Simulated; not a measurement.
## Zn_i (6-fold void) (+2) in a 72-atom cell of ZnO (P6_3mc)

Wanted: the geometry of Zn_i (6-fold void) at charge +2 in ZnO (P6_3mc), and the states that it brings. We take a cell of 72 host atoms with 1 Zn put in.

Main program and level: unnamed code; plane-wave PAW DFT, r2SCAN; relaxation and single points of a defect supercell at fixed charge in a uniform background.

### 1. Set-up

The cell holds 73 atoms: 37 Zn and 36 O. Its edges and angles: a = 9.705 Å, b = 9.705 Å, c = 10.424 Å, α = 90.0°, β = 90.0°, γ = 120.0°. It derives from ZnO (space group P6_3mc). Nearest the centre at fractional (0.719, 0.772, 0.345): Zn73 at 0.00 Å, Zn70 at 1.89 Å, O68 at 1.89 Å, O67 at 1.90 Å, O43 at 1.90 Å, Zn65 at 1.90 Å, Zn41 at 1.90 Å, Zn62 at 2.92 Å. The cell carries charge +2.

Coordinates:

```xyz
73
Lattice="9.7047 0.0000 0.0000 -4.8523 8.4045 0.0000 0.0000 0.0000 10.4244" Properties=species:S:1:pos:R:3 pbc="T T T"
Zn    1.6174    0.9338    2.6083
Zn    0.0000    1.8677    0.0022
O     1.6174    0.9338    4.5862
O     0.0000    1.8677    1.9801
Zn    1.6174    0.9338    7.8205
Zn    0.0000    1.8677    5.2144
O     1.6174    0.9338    9.7984
O     0.0000    1.8677    7.1923
Zn    0.0000    3.7353    2.6083
Zn   -1.6174    4.6692    0.0022
O     0.0000    3.7353    4.5862
O    -1.6174    4.6692    1.9801
Zn    0.0000    3.7353    7.8205
Zn   -1.6174    4.6692    5.2144
O     0.0000    3.7353    9.7984
O    -1.6174    4.6692    7.1923
Zn   -1.6174    6.5368    2.6083
Zn   -3.2349    7.4707    0.0022
O    -1.6174    6.5368    4.5862
O    -3.2349    7.4707    1.9801
Zn   -1.6174    6.5368    7.8205
Zn   -3.2349    7.4707    5.2144
O    -1.6174    6.5368    9.7984
O    -3.2349    7.4707    7.1923
Zn    4.8523    0.9338    2.6083
Zn    3.2349    1.8677    0.0022
O     4.8523    0.9338    4.5862
O     3.2349    1.8677    1.9801
Zn    4.8523    0.9338    7.8205
Zn    3.2349    1.8677    5.2144
O     4.8523    0.9338    9.7984
O     3.2349    1.8677    7.1923
Zn    3.2349    3.7353    2.6083
Zn    1.6174    4.6692    0.0022
O     3.2349    3.7353    4.5862
O     1.6174    4.6692    1.9801
Zn    3.2349    3.7353    7.8205
Zn    1.6174    4.6692    5.2144
O     3.2349    3.7353    9.7984
O     1.6174    4.6692    7.1923
Zn    1.6174    6.5368    2.6083
Zn    0.0000    7.4707    0.0022
O     1.6174    6.5368    4.5862
O     0.0000    7.4707    1.9801
Zn    1.6174    6.5368    7.8205
Zn    0.0000    7.4707    5.2144
O     1.6174    6.5368    9.7984
O     0.0000    7.4707    7.1923
Zn    8.0872    0.9338    2.6083
Zn    6.4698    1.8677    0.0022
O     8.0872    0.9338    4.5862
O     6.4698    1.8677    1.9801
Zn    8.0872    0.9338    7.8205
Zn    6.4698    1.8677    5.2144
O     8.0872    0.9338    9.7984
O     6.4698    1.8677    7.1923
Zn    6.4698    3.7353    2.6083
Zn    4.8523    4.6692    0.0022
O     6.4698    3.7353    4.5862
O     4.8523    4.6692    1.9801
Zn    6.4698    3.7353    7.8205
Zn    4.8523    4.6692    5.2144
O     6.4698    3.7353    9.7984
O     4.8523    4.6692    7.1923
Zn    4.8523    6.5368    2.6083
Zn    3.2349    7.4707    0.0022
O     4.8523    6.5368    4.5862
O     3.2349    7.4707    1.9801
Zn    4.8523    6.5368    7.8205
Zn    3.2349    7.4707    5.2144
O     4.8523    6.5368    9.7984
O     3.2349    7.4707    7.1923
Zn    3.2349    6.4841    3.5972
```

Known beforehand: the electronic dielectric constant, (5.30, 5.30, 5.34), and the static one, (10.07, 10.07, 10.93), from a response run on this crystal (DFPT, PBEsol) at that run's own cell.

The cell's shortest repeat is 9.7 Å.

### 2. Geometry, r2SCAN

Each atom starts 0.05 Å or so off its site in a random direction: a symmetric start keeps its symmetry, and would miss off-centre moves and Jahn–Teller distortions. Forces are taken at one point at (¼, ¼, ¼). The cell holds 2 electrons fewer than the neutral one, with a uniform background that keeps it neutral on the whole.

qp2.relax/input.yaml

```yaml
crystal:
  lattice:
    - [3.23489549, 0.0, 0.0]
    - [-1.61744775, 2.80150168, 0.0]
    - [0.0, 0.0, 5.2122085]
  atoms:
    - { symbol: Zn, position: [0.66666667, 0.33333333, 0.50041752] }
    - { symbol: Zn, position: [0.33333333, 0.66666667, 0.00041752] }
    - { symbol: O, position: [0.66666667, 0.33333333, 0.87989248] }
    - { symbol: O, position: [0.33333333, 0.66666667, 0.37989248] }
  supercell: [3, 3, 2]
  defects:
    - { interstitial: { symbol: Zn, position: [0.719085, 0.771503, 0.345078] } }
total_charge: 2
basis:
  ecutwfc: 500
  xc_grid: 2
hamiltonian:
  xc: r2scan
  pseudopotentials: { kind: paw, paw: { folder: soft_1 } }
kpoints:
  mp_grid: { grid: [1, 1, 1], shift: [0.25, 0.25, 0.25] }
scf:
  occupations: { method: fixed }
  max_iter: 80
output:
  forces: true
  charged_corrections: { epsilon: [5.3, 5.3, 5.34], static_epsilon: [10.07, 10.07, 10.93] }
relax:
  f_tol: 0.02
  max_steps: 80
  random_displacement: { amplitude: 0.05, seed: 878 }
checkpoint:
  write: "../qp2.relax.run"
  compress: false
  write_wavefunctions: true
  write_every: 100000
```

Run with:

```bash
> dft run input.yaml --threads 4 --pin off --max-ram 15073MiB --backend cpu --events-out ev --progress --plain --runs-dir out
```

Numbers of over 12 decimals in the logs are rounded to 6 here.

Log:

```text
[... repeated set-up lines and file paths are left out, and long positions are rounded to six places ...]
Engine: dft, aarch64-unknown-linux-gnu
Pseudopotentials: kind: paw
Pseudopotential: Zn, paw, valence charge 12, recommended cutoff 500 eV (meta_gga), soft_1/Zn.paw
Pseudopotential: O, paw, valence charge 6, recommended cutoff 500 eV (meta_gga), soft_1/O.paw
Functional definition: r2SCAN
  parameter k0 = 0.174
  parameter k1 = 0.065
  parameter a1 = 4.9479
  exchange = r2scan_x(k0 = k0, k1 = k1, a1 = a1)
  correlation = r2scan_c
Crystal: 73 atoms, lattice volume = 850.248 Å³
Basis set: ecut = 500 eV, 21561 PW (Γ), exchange–correlation on 144×144×160 points (8 copies of the dense FFT grid, shifted against one another)
Bands: 402, of which v1, the nominal top of the filled ones, is band 329 counted from 1 (328 counted from 0)
Symmetry: 1 space group operations
k-points: 1
Non-local potential: Zn, projectors of the file, l = 0: 2, l = 1: 2, l = 2: 3, l = 3: 1
Non-local potential: O, projectors of the file, l = 0: 2, l = 1: 2, l = 2: 1
PAW form: soft (Blöchl's): semilocal exchange-correlation on the pseudo side does not see the compensation charge
PAW frozen core: Zn, regenerated for the run's functional (the file was generated under x = pbe(κ = 0.804, μ = 0.219515), c = pbe(β = 0.066725))
PAW frozen core: O, regenerated for the run's functional (the file was generated under x = pbe(κ = 0.804, μ = 0.219515), c = pbe(β = 0.066725))
PAW one-centre angular grid: Zn, 590 points (default); XC on 160 Gauss nodes
PAW one-centre angular grid: O, 302 points (default); XC on 160 Gauss nodes
Initial density: superposition of atomic densities (chi_scale 0.1, normalization cell, long waves kept (reshape's long-wave potential 0.38 eV rms))
Initial wavefunctions: pseudopotential atomic-orbital guess
Functional: x = r2scan, c = r2scan; τ floored in thin density (d = 2e-4 eV/Å³)
SCF iter   1: F=—  HF=-143575.430527 eV  |F-HF|=—  |Δ(HF+E_count)|=         —  Δρ=1.37e-1  dr2=8.50e1  dr2_τ=1.54e0  ethr=3.10e-3  ⟨swp⟩=5.0  Hψ=1681  notcnv=0  defer=70
preconditioner: auto → Resta (q_TF=auto, 2.614 Å⁻¹)  ε∞=5.7  [insulator: Δε(μ)=1.732 eV  Ē_g=15.075 eV  n_scr=242 (ndim 8)  ℏωp=32.7 eV  f_vac=0.000  ε∞_Penn≈5.7]
SCF iter   2: F=—  HF=-143552.243344 eV  |F-HF|=—  |Δ(HF+E_count)|=    2.32e1  Δρ=3.22e-2  dr2=7.75e0  dr2_τ=3.68e-1  ethr=3.10e-3  ⟨swp⟩=3.0  Hψ=739  notcnv=0  defer=71
SCF iter   3: F=—  HF=-143551.009244 eV  |F-HF|=—  |Δ(HF+E_count)|=    1.23e0  Δρ=2.25e-2  dr2=3.61e0  dr2_τ=7.09e-2  ethr=1.18e-3  ⟨swp⟩=2.0  Hψ=734  notcnv=0  defer=71
SCF iter   4: F=—  HF=-143551.034928 eV  |F-HF|=—  |Δ(HF+E_count)|=   2.57e-2  Δρ=9.30e-3  dr2=3.45e-1  dr2_τ=1.31e-2  ethr=5.49e-4  ⟨swp⟩=3.0  Hψ=630  notcnv=0  defer=71
SCF iter   5: F=—  HF=-143551.318063 eV  |F-HF|=—  |Δ(HF+E_count)|=   2.83e-1  Δρ=4.19e-3  dr2=1.28e-1  dr2_τ=6.20e-3  ethr=5.24e-5  ⟨swp⟩=3.0  Hψ=741  notcnv=0  defer=71
SCF iter   6: F=—  HF=-143551.278823 eV  |F-HF|=—  |Δ(HF+E_count)|=   3.92e-2  Δρ=1.81e-3  dr2=1.54e-2  dr2_τ=1.35e-4  ethr=1.94e-5  ⟨swp⟩=3.0  Hψ=665  notcnv=0  defer=71
SCF iter   7: F=—  HF=-143551.282798 eV  |F-HF|=—  |Δ(HF+E_count)|=   3.98e-3  Δρ=8.01e-4  dr2=3.29e-3  dr2_τ=2.37e-4  ethr=2.34e-6  ⟨swp⟩=2.0  Hψ=667  notcnv=0  defer=71
SCF iter   8: F=—  HF=-143551.282654 eV  |F-HF|=—  |Δ(HF+E_count)|=   1.44e-4  Δρ=3.45e-4  dr2=5.47e-4  dr2_τ=1.00e-5  ethr=5.00e-7  ⟨swp⟩=2.0  Hψ=733  notcnv=0  defer=71
SCF iter   9: F=—  HF=-143551.282632 eV  |F-HF|=—  |Δ(HF+E_count)|=   2.23e-5  Δρ=6.36e-5  dr2=2.94e-5  dr2_τ=1.41e-6  ethr=8.31e-8  ⟨swp⟩=2.0  Hψ=664  notcnv=0  defer=71
SCF iter  10: F=—  HF=-143551.282638 eV  |F-HF|=—  |Δ(HF+E_count)|=   5.92e-6  Δρ=5.88e-5  dr2=1.85e-5  dr2_τ=1.43e-6  ethr=1.52e-9  ⟨swp⟩=5.0  Hψ=1685  notcnv=0
SCF iter  11: F=-143551.282629 eV  HF=-143551.282632 eV  |F-HF|=2.57e-6  |Δ(HF+E_count)|=   6.15e-6  Δρ=2.61e-5  dr2=2.71e-6  dr2_τ=1.31e-7  ethr=1.52e-9  ⟨swp⟩=3.0  Hψ=1609  notcnv=0
SCF 1 converged in 11 iterations: F = -143551.282629 eV  dr2 = 2.71e-6
  greatest PAW one-centre occupation: 0.990 electrons in one spin orbital (limit 2), on the Zn atom at site 69 (counted from 0), in its partial waves of l = 2
relax step   1: F+E_penalty+E_count = -143551.28262899 eV  Δ(F+E_penalty+E_count) = +0.000e0 eV  max|allowed force component| = 1.160e1 eV/Å  Δτ_max = 0.0000 Å  (11 SCF iters, dr2 threshold 1.00e-5 eV, accepted)
[... the SCF cycles and remarks between the steps are left out from here to the last step ...]
relax step   2: F+E_penalty+E_count = -143556.20586745 eV  Δ(F+E_penalty+E_count) = -4.923e0 eV  max|allowed force component| = 4.327e0 eV/Å  Δτ_max = 0.1857 Å  (7 SCF iters, dr2 threshold 1.00e-4 eV, accepted)
relax step   3: F+E_penalty+E_count = -143558.21485404 eV  Δ(F+E_penalty+E_count) = -2.009e0 eV  max|allowed force component| = 1.580e0 eV/Å  Δτ_max = 0.1661 Å  (7 SCF iters, dr2 threshold 1.00e-4 eV, accepted)
relax step   4: F+E_penalty+E_count = -143558.63042116 eV  Δ(F+E_penalty+E_count) = -4.156e-1 eV  max|allowed force component| = 1.199e0 eV/Å  Δτ_max = 0.2000 Å  (6 SCF iters, dr2 threshold 1.00e-4 eV, accepted)
relax step   5: F+E_penalty+E_count = -143558.84886768 eV  Δ(F+E_penalty+E_count) = -2.184e-1 eV  max|allowed force component| = 5.988e-1 eV/Å  Δτ_max = 0.2000 Å  (6 SCF iters, dr2 threshold 1.00e-4 eV, accepted)
relax step   6: F+E_penalty+E_count = -143558.92878733 eV  Δ(F+E_penalty+E_count) = -7.992e-2 eV  max|allowed force component| = 3.004e-2 eV/Å  Δτ_max = 0.2000 Å  (6 SCF iters, dr2 threshold 8.94e-5 eV, accepted)
relax step   7: F+E_penalty+E_count = -143558.92882393 eV  Δ(F+E_penalty+E_count) = -3.660e-5 eV  max|allowed force component| = 3.015e-2 eV/Å  Δτ_max = 0.0000 Å  (5 SCF iters, accepted)
SCF iter   1: F=—  HF=-143558.911993 eV  |F-HF|=—  |Δ(HF+E_count)|=         —  Δρ=2.24e-3  dr2=1.92e-2  dr2_τ=9.74e-2  ethr=3.17e-5  ⟨swp⟩=5.0  Hψ=915  notcnv=0  defer=71
SCF iter   2: F=—  HF=-143558.929654 eV  |F-HF|=—  |Δ(HF+E_count)|=   1.77e-2  Δρ=1.18e-3  dr2=4.44e-3  dr2_τ=1.34e-4  ethr=2.91e-6  ⟨swp⟩=3.0  Hψ=772  notcnv=0  defer=71
SCF iter   3: F=—  HF=-143558.929644 eV  |F-HF|=—  |Δ(HF+E_count)|=   1.05e-5  Δρ=2.24e-4  dr2=2.25e-4  dr2_τ=3.03e-5  ethr=6.75e-7  ⟨swp⟩=2.0  Hψ=666  notcnv=0  defer=71
SCF iter   4: F=—  HF=-143558.929675 eV  |F-HF|=—  |Δ(HF+E_count)|=   3.13e-5  Δρ=9.00e-5  dr2=3.75e-5  dr2_τ=3.64e-6  ethr=3.42e-8  ⟨swp⟩=2.0  Hψ=664  notcnv=0  defer=68
SCF iter   5: F=—  HF=-143558.930375 eV  |F-HF|=—  |Δ(HF+E_count)|=   6.99e-4  Δρ=3.12e-5  dr2=6.00e-6  dr2_τ=2.97e-7  ethr=5.69e-9  ⟨swp⟩=2.0  Hψ=664  notcnv=0  defer=67
SCF iter   6: F=—  HF=-143558.930378 eV  |F-HF|=—  |Δ(HF+E_count)|=   3.38e-6  Δρ=1.90e-5  dr2=2.32e-6  dr2_τ=2.12e-7  ethr=9.12e-10  ⟨swp⟩=2.0  Hψ=664  notcnv=0  defer=67
SCF iter   7: F=-143558.930377 eV  HF=-143558.930377 eV  |F-HF|=1.18e-8  |Δ(HF+E_count)|=   4.42e-7  Δρ=3.71e-6  dr2=8.40e-8  dr2_τ=3.36e-9  ethr=1.52e-11  ⟨swp⟩=3.0  Hψ=1691  notcnv=0
SCF 8 converged in 7 iterations: F = -143558.930377 eV  dr2 = 8.40e-8
relax step   8: F+E_penalty+E_count = -143558.93037749 eV  Δ(F+E_penalty+E_count) = -1.554e-3 eV  max|allowed force component| = 6.427e-3 eV/Å  Δτ_max = 0.0247 Å  (7 SCF iters, accepted)
NSCF: frozen V_eff on 1 k-points
the band table was solved once a step of the walk had ended and its energy, with any forces and stress, was formed, with the checks that follow a solve (1576 applications of the Hamiltonian). They found nothing against the state; [...]
iter 1 solved again at ethr=1.28e-11 eV; its pass at ethr=3.10e-3 eV (dr2=8.42e-8 eV) is discarded
SCF iter   1: F=—  HF=-143558.930377 eV  |F-HF|=—  |Δ(HF+E_count)|=         —  Δρ=3.71e-6  dr2=8.40e-8  dr2_τ=3.37e-9  ethr=1.28e-11  ⟨swp⟩=1.0  Hψ=1118  notcnv=0
SCF iter   2: F=-143558.930378 eV  HF=-143558.930378 eV  |F-HF|=5.79e-9  |Δ(HF+E_count)|=   1.83e-8  Δρ=2.09e-6  dr2=3.36e-8  dr2_τ=8.19e-10  ethr=1.28e-11  ⟨swp⟩=3.0  Hψ=1052  notcnv=0
SCF 9 converged in 2 iterations: F = -143558.930378 eV  dr2 = 3.36e-8
NSCF: frozen V_eff on 1 k-points
the band table was solved once a step of the walk had ended and its energy, with any forces and stress, was formed, with the checks that follow a solve (1142 applications of the Hamiltonian). They found nothing against the state; [...]
SCF converged after 2 iterations
Free energy (F): -143558.930378 eV
Harris-Foulkes:  -143558.930378 eV  (|F-HF|=5.79e-9)
Internal energy: -143558.930378 eV  (E = F + TS)
E sigma→0 (E₀):  -143558.930378 eV
Fermi energy:    6.991774 eV
--- Per-component energies (eV) ---
  E_band       = 1007.974856
  E_kinetic    = 11467.908838
  E_local      = -81557.010132  (includes V_loc(G=0)·N_el)
  E_nonlocal   = 32627.349198
  E_hartree    = 30774.190133
  E_xc         = -5100.190679
  E_vxc        = -5515.465548  (∫ρ·V_xc dr)
  E_paw        = -76912.982180  (= ΣΔE_a)
  E_vpaw       = -17887.016637  (= ΣTr[D̂ρ^β])
  E_aug_tail   = 0.011853  (compensation charges beyond the density's cutoff)
  E_vtau       = 323.825446  (kinetic-family band-sum trace: ∫τ·v_τ [+ j·A + Jᵃ·Aᵃ] dr)
  E_ewald      = -54850.300704
  E_core_change = -7.906705  (= ΣΔE_core)
  E_smearing   = -0.000000  (= −TS)
  E_closure    = 0.000000  (closes the sum)
  E_deformation_potential = 28.810598  (in the stress; not in F)
  Σ components = -143558.930378   (vs F -143558.930378, Δ=0.00e0)
--- Forces (eV/Å), atoms counted from 1 ---
  atom   1  Zn    -0.00001974    -0.00376498    -0.00083230
  atom   2  Zn    -0.00118274     0.00236125     0.00156518
  [... 35 atoms left out ...]
  atom  38  Zn    -0.00090466     0.00563123    -0.00148968
  [... 2 atoms left out ...]
  atom  41  Zn     0.00463388    -0.00348492     0.00187421
  [... 1 atom left out ...]
  atom  43  O      0.00210971    -0.00224051     0.00110215
  [... 16 atoms left out ...]
  atom  60  O      0.00411830    -0.00067824    -0.00199622
  [... 1 atom left out ...]
  atom  62  Zn     0.00069988     0.00531278    -0.00102133
  [... 2 atoms left out ...]
  atom  65  Zn    -0.00255620    -0.00307400     0.00136055
  [... 1 atom left out ...]
  atom  67  O     -0.00367329    -0.00374837    -0.00004094
  atom  68  O      0.00054976     0.00115125     0.00385268
  [... 1 atom left out ...]
  atom  70  Zn    -0.00026774     0.00283030    -0.00060444
  [... 2 atoms left out ...]
  atom  73  Zn    -0.00103301     0.00035828     0.00362493
  max |Σ_I F_I| component: 7.86e-3 eV/Å
--- Charged-cell corrections in eV (Makov–Payne, q = +2.000 e, ε = [10.070, 10.070, 10.930]) ---
  F (periodic)     = -143558.930378  (uncorrected; the corrections below are reported, never added to it)
  E_corr1          = +0.837245  (monopole, q²α_M/2ε̄L, of the cell on which ε is isotropic)
  F Makov-Payne    = -143558.093132  (F + E_corr1; no measured alignment; for a localised charge, not one spread in a band: unchecked)
  no potential alignment in this run, which stands beside a crystal: run the host's input off dft write-host-input, and read the two finished runs by dft place-levels (neither reads a slab, a wire or a sheet, whose cell leaves a vacuum)
--- Band table (eV) ---
  k-point 0: bands = ["-12.1132", "-11.9376", "-11.8168", "-11.7728", [... 394 left out ...] "17.8481", "17.8952", "17.9681", "18.0428"]
--- Relaxed structure (8 steps of the walk, 8 accepted, 0 SCFs on fresh bases) ---
  F+E_penalty+E_count = -143558.93037749 eV   max|allowed force component| = 6.427e-3 eV/Å
  atoms:
    - { symbol: Zn, position: [0.221597, 0.114297, 0.251445] }
    - { symbol: Zn, position: [0.111826, 0.223446, 0.000995] }
    [... 35 atoms left out ...]
    - { symbol: Zn, position: [0.427965, 0.549661, 0.515408] }
    [... 2 atoms left out ...]
    - { symbol: Zn, position: [0.543156, 0.792229, 0.229901] }
    [... 1 atom left out ...]
    - { symbol: O, position: [0.560132, 0.775377, 0.436651] }
    [... 16 atoms left out ...]
    - { symbol: O, position: [0.775034, 0.560804, 0.196508] }
    [... 1 atom left out ...]
    - { symbol: Zn, position: [0.786148, 0.549354, 0.514986] }
    [... 2 atoms left out ...]
    - { symbol: Zn, position: [0.914390, 0.791206, 0.230876] }
    [... 1 atom left out ...]
    - { symbol: O, position: [0.879507, 0.775061, 0.436297] }
    - { symbol: O, position: [0.774115, 0.882258, 0.197412] }
    [... 1 atom left out ...]
    - { symbol: Zn, position: [0.785716, 0.907525, 0.515510] }
    [... 2 atoms left out ...]
    - { symbol: Zn, position: [0.666571, 0.669510, 0.349928] }
```

Elapsed: 4.5 min, on 4 threads of Arm Neoverse V2, shared host; peak memory 2.9 GiB.

Step by step:

| step | energy less that of the first step (eV) | largest force component (eV/Å) |
| --- | --- | --- |
| 1 | 0.0000 | 11.6039 |
| 2 | -4.9232 | 4.3274 |
| 3 | -6.9322 | 1.5796 |
| 4 | -7.3478 | 1.1994 |
| 5 | -7.5662 | 0.5988 |
| 6 | -7.6462 | 0.0300 |
| 7 | -7.6462 | 0.0301 |
| 8 | -7.6477 | 0.0064 |

The atoms that moved most (Å, from the sites as typed, ahead of the random displacement, the mean shift of all atoms taken out):

```
atom      dx      dy      dz  length
Zn73  -0.009  -0.861   0.047   0.863
Zn41  -0.185   0.117  -0.215   0.307
Zn65   0.188   0.109  -0.205   0.298
Zn33   0.011  -0.196  -0.202   0.282
Zn70  -0.008   0.153   0.156   0.219
Zn38  -0.126  -0.054   0.155   0.207
Zn62   0.117  -0.056   0.151   0.199
 O44  -0.108   0.075  -0.080   0.154
```

The largest force component ends at 0.0064 eV/Å, within the tolerance of 0.02 eV/Å. The energy fell by 7.65 eV, counted from the randomly displaced start.

Neighbours of Zn73 at the end:

| atom | distance (Å) |
| --- | --- |
| O43 | 2.000 |
| O67 | 2.003 |
| O35 | 2.005 |
| O68 | 2.393 |
| O36 | 2.396 |
| Zn41 | 2.418 |
| Zn33 | 2.424 |
| Zn65 | 2.425 |
| O60 | 2.427 |

[end of part 1 of 2]

[Logs are printed without paths, hosts, clocks, repeated set-up lines and the standing remarks that a program may print on its own settings, such as how far it seeks lower states.]

[Hosts, paths, dates, database ids (printed as entryN), source tags and the programs' standing remarks are cut or masked in the printed files.]

[A defect's name tells the site on which it was built; relaxed atoms can leave that site.]

[For some hosts the program warned that the k-mesh of the response run may be too coarse for force constants and the static dielectric constant; such warnings are not shown here.]
